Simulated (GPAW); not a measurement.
# Accuracy in the optics of Co3HgP (model structure), part 2 of 2

How far do the settings move the optical read-outs of Co3HgP (model structure)? The cell was made here by substitution or stacking, whether or not such a phase is known. It was built so: All Cd replaced by Hg and N replaced by P in the Pm-3m structure of CdCo3N. The cell given below was relaxed beforehand with the unnamed code.

GPAW 26.7.0; DFT, revPBE, plane-wave PAW (GPAW data sets), scalar-relativistic, RPA, optical limit.

So far. Step 2 (Ground state): There are states at the Fermi level within the smearing, so the occupations stay smeared and the carriers get a Drude term. Step 4 (Dielectric function, RPA): The most distinct maxima of the Im ε, E ∥ x lie at 0.75 and 3.43 eV, the highest at 0.748 eV.

## (7) Local-field cutoff, 15 eV

Local fields come from the short-wavelength part of the response; the cutoff sets how many plane waves describe it.

Input file df.py:

```python
from gpaw.response.df import DielectricFunction

df = DielectricFunction('full.gpw', frequencies={'type': 'nonlinear', 'domega0': 0.03, 'omega2': 8},
                        ecut=15,
                        eta=0.05,
                        nbands=54,
                        rate=0.2,
                        txt='df.txt')
for direction in ['x']:
    df.get_dielectric_function(xc='RPA', direction=direction, filename=f'df_{direction}.csv')
```

The run is started by

```
OMP_NUM_THREADS=1 python df.py
```

Output:

```text
Using integrator: PointIntegrator
NonLinearFrequencyDescriptor(from 0.000 to 89.005 eV, 530 points)
Nonperiodic BCs:  [False False False]
Using integrator: PointIntegrator
NonLinearFrequencyDescriptor(from 0.000 to 89.005 eV, 530 points)
Nonperiodic BCs:  [False False False]
Using integrator: PointIntegrator

Calculating chi0 body with:
    Ground state adapter containing:
    Number of spins: 2
    Number of kpoints: 512
    Number of irreducible kpoints: 35
    Number of completely occupied states: 18
    Number of partially occupied states: 28

[...]
Integral kind: spectral function wings

Calculating drude chi0 with:
    Number of frequency points:530
    Plasma frequency decay rate: 0.2 eV

    Ground state adapter containing:
    Number of spins: 2
    Number of kpoints: 512
    Number of irreducible kpoints: 35
    Number of completely occupied states: 18
    Number of partially occupied states: 28

Symmetries of q_c:
    Direct symmetries (Uq -> q): 48
    Indirect symmetries (TUq -> q): 0
In total 48 allowed symmetries.

35 groups of equivalent kpoints. 93.1640625% reduction.

Integral kind: intraband
Plasma frequency:
[[2.94-0.j 0.  -0.j 0.  +0.j]
 [0.  -0.j 2.94-0.j 0.  +0.j]
 [0.  +0.j 0.  +0.j 2.94-0.j]]
```

The local-field cutoff is low, so local fields may not be converged.

The runs together. Table of Im ε by photon energy; read off at these points:

| photon energy (eV) | base run | local-field cutoff, 15 eV |
| --- | --- | --- |
| 0.7 | 50.8 | 51.0 |
| 1.0 | 23.3 | 23.4 |
| 2.0 | 12.3 | 12.4 |
| 3.0 | 12.7 | 12.9 |
| 3.4 | 15.1 | 14.8 |
| 4.0 | 10.3 | 9.54 |
| 5.0 | 5.85 | 5.82 |
| 6.0 | 5.16 | 5.00 |
| 7.0 | 5.95 | 5.77 |
| 8.0 | 3.70 | 3.98 |
| 9.0 | 2.73 | 2.93 |
| 10.0 | 1.69 | 1.90 |
| 11.0 | 1.49 | 1.71 |
| 12.0 | 1.49 | 1.60 |
| 13.0 | 1.09 | 1.12 |
| 14.0 | 0.875 | 0.921 |
| 15.0 | 1.00 | 1.10 |
| 16.0 | 0.997 | 1.09 |
| 17.0 | 0.899 | 0.985 |
| 18.0 | 0.757 | 0.829 |
| 19.0 | 0.585 | 0.627 |
| 20.0 | 0.495 | 0.502 |
| 21.0 | 0.549 | 0.612 |
| 22.0 | 0.541 | 0.533 |
| 23.0 | 0.500 | 0.484 |

## (8) Carrier damping, 0.4 eV

The Drude term's damping is changed.

Input file df.py:

```python
from gpaw.response.df import DielectricFunction

df = DielectricFunction('full.gpw', frequencies={'type': 'nonlinear', 'domega0': 0.03, 'omega2': 8},
                        ecut=50,
                        eta=0.05,
                        nbands=54,
                        rate=0.4,
                        txt='df.txt')
for direction in ['x']:
    df.get_dielectric_function(xc='RPA', direction=direction, filename=f'df_{direction}.csv')
```

The run is started by

```
OMP_NUM_THREADS=1 python df.py
```

Output:

```text
Using integrator: PointIntegrator
NonLinearFrequencyDescriptor(from 0.000 to 89.005 eV, 530 points)
Nonperiodic BCs:  [False False False]
Using integrator: PointIntegrator
NonLinearFrequencyDescriptor(from 0.000 to 89.005 eV, 530 points)
Nonperiodic BCs:  [False False False]
Using integrator: PointIntegrator

Calculating chi0 body with:
    Ground state adapter containing:
    Number of spins: 2
    Number of kpoints: 512
    Number of irreducible kpoints: 35
    Number of completely occupied states: 18
    Number of partially occupied states: 28

[...]
Integral kind: spectral function wings

Calculating drude chi0 with:
    Number of frequency points:530
    Plasma frequency decay rate: 0.4 eV

    Ground state adapter containing:
    Number of spins: 2
    Number of kpoints: 512
    Number of irreducible kpoints: 35
    Number of completely occupied states: 18
    Number of partially occupied states: 28

Symmetries of q_c:
    Direct symmetries (Uq -> q): 48
    Indirect symmetries (TUq -> q): 0
In total 48 allowed symmetries.

35 groups of equivalent kpoints. 93.1640625% reduction.

Integral kind: intraband
Plasma frequency:
[[2.94-0.j 0.  -0.j 0.  +0.j]
 [0.  -0.j 2.94-0.j 0.  +0.j]
 [0.  +0.j 0.  +0.j 2.94-0.j]]
```

The runs together. Table of Im ε by photon energy; read off at these points:

| photon energy (eV) | base run | carrier damping, 0.4 eV |
| --- | --- | --- |
| 0.7 | 50.8 | - |
| 1.0 | 23.3 | - |
| 1.3 | 20.0 | 21.1 |
| 2.0 | 12.3 | 12.6 |
| 3.0 | 12.7 | 12.8 |
| 3.4 | 15.1 | 15.1 |
| 4.0 | 10.3 | 10.3 |
| 5.0 | 5.85 | 5.88 |
| 6.0 | 5.16 | 5.18 |
| 7.0 | 5.95 | 5.96 |
| 8.0 | 3.70 | 3.71 |
| 9.0 | 2.73 | 2.74 |
| 10.0 | 1.69 | 1.70 |
| 11.0 | 1.49 | 1.49 |
| 12.0 | 1.49 | 1.50 |
| 13.0 | 1.09 | 1.09 |
| 14.0 | 0.875 | 0.876 |
| 15.0 | 1.00 | 1.00 |
| 16.0 | 0.997 | 0.998 |
| 17.0 | 0.899 | 0.899 |
| 18.0 | 0.757 | 0.758 |
| 19.0 | 0.585 | 0.585 |
| 20.0 | 0.495 | 0.496 |
| 21.0 | 0.549 | 0.550 |
| 22.0 | 0.541 | 0.541 |
| 23.0 | 0.500 | 0.501 |

The most distinct maxima of the Im ε (base run) lie at 0.75 and 3.43 eV, the highest at 0.748 eV.

## (9) Results

In words: The carriers' damping of 0.2 eV is typed, not computed; it shapes the response at the lowest energies. Spin-orbit coupling is left out although heavy atoms are present. The magnetic state comes from one start and need not be the lowest. The curves end at 24 eV, about where the summed bands run out. In this version of GPAW the matrix elements of the optical limit are incomplete, which can lower ε − 1 by up to a tenth where first-row anions or d states rule, and shift it by more in d metals. GPAW's carrier term has the form −ωp²/(ω + i·rate)², which damps like twice the rate and fails at low energy, so the curves leave the lowest energies out. In the base run the sum runs over mesh points 0.19 Å⁻¹ apart with no interpolation, so peaks are partly noise of the mesh, and the Drude plasma energy, a sum over the Fermi surface, isn't converged.

[Machine, clock and banner lines and Python warnings are left out of the logs.]

[Logs are printed without paths, hosts, clocks, repeated set-up lines and the standing remarks that a program may print on its own settings, such as how far it seeks lower states.]

[Hosts, paths, dates, database ids (printed as entryN), source tags and the programs' standing remarks are cut or masked in the printed files.]
